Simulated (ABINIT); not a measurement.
An input for ABINIT 10.8.3 (NaHO (P2_1/m)):

```
acell 3*1.0 Angstrom
rprim 
  3.377892849400 0.000000000000 0.000000000000
  0.000000000000 3.372063600000 0.000000000000
  -1.555168605400 0.000000000000 5.386956247000
ntypat 3
znucl 11 1 8
natom 6
typat 1 1 2 2 3 3
xred 
  0.667027160000 0.250000000000 0.818371550000
  0.332972840000 0.750000000000 0.181628450000
  0.959471820000 0.250000000000 0.419055050000
  0.040528180000 0.750000000000 0.580944950000
  0.146226840000 0.750000000000 0.759474810000
  0.853773160000 0.250000000000 0.240525190000
pp_dirpath "pseudos"
pseudos "Na.upf, H.upf, O.upf"
ecut 38
ngkpt 4 4 2
nshiftk 1
shiftk 0 0 0
kptopt 1
chksymbreak 0
istwfk *1
occopt 1
irdwfk 1
optdriver 4
nband 90
gwcalctyp 10
ecutsigx 38
symsigma 1
nkptgw 18
kptgw 
  0.0000000000 0.0000000000 0.0000000000
  0.2500000000 0.0000000000 0.0000000000
  0.5000000000 0.0000000000 0.0000000000
  0.0000000000 0.2500000000 0.0000000000
  0.2500000000 0.2500000000 0.0000000000
  0.5000000000 0.2500000000 0.0000000000
  0.0000000000 0.5000000000 0.0000000000
  0.2500000000 0.5000000000 0.0000000000
  0.5000000000 0.5000000000 0.0000000000
  0.0000000000 0.0000000000 0.5000000000
  0.2500000000 0.0000000000 0.5000000000
  0.5000000000 0.0000000000 0.5000000000
  0.0000000000 0.2500000000 0.5000000000
  0.2500000000 0.2500000000 0.5000000000
  0.5000000000 0.2500000000 0.5000000000
  0.0000000000 0.5000000000 0.5000000000
  0.2500000000 0.5000000000 0.5000000000
  0.5000000000 0.5000000000 0.5000000000
bdgw 
  11 20
  11 20
  11 20
  11 20
  11 20
  11 20
  11 20
  11 20
  11 20
  11 20
  11 20
  11 20
  11 20
  11 20
  11 20
  11 20
  11 20
  11 20
ecuteps 4.8
irdscr 1
ppmodel 1
indata_prefix "in"
outdata_prefix "out"
tmpdata_prefix "tmp"
```

```sh
OMP_NUM_THREADS=1 mpirun -n 8 abinit run.abi > log
```

Question: How long will it take on 8 MPI ranks of Arm Neoverse N1, shared host, and how much memory?

It took 3.9 min; on shared hardware allow 1.9 min to 7.7 min. Peak host memory was 3.2 GiB.

[Paths, hosts, dates, memory and timing lines, banners, echoed tables and standing remarks are left out of the program output.]

[Logs are printed without paths, hosts, clocks, repeated set-up lines and the standing remarks that a program may print on its own settings, such as how far it seeks lower states.]

[Runs of the session that timed out or met a known fault of the program may be left out.]

[Hosts, paths, dates, database ids (printed as entryN), source tags and the programs' standing remarks are cut or masked in the printed files.]

[G0W0 gaps are taken among the corrected bands and points alone; a level outside them can change the order at an edge.]

[Where the unnamed code stands beside ABINIT at settings called matched, ABINIT's density can come from a denser mesh and the files from another edition; pairs whose starting gaps differed by over 0.03 eV were left out, so agreement reads better than it is.]
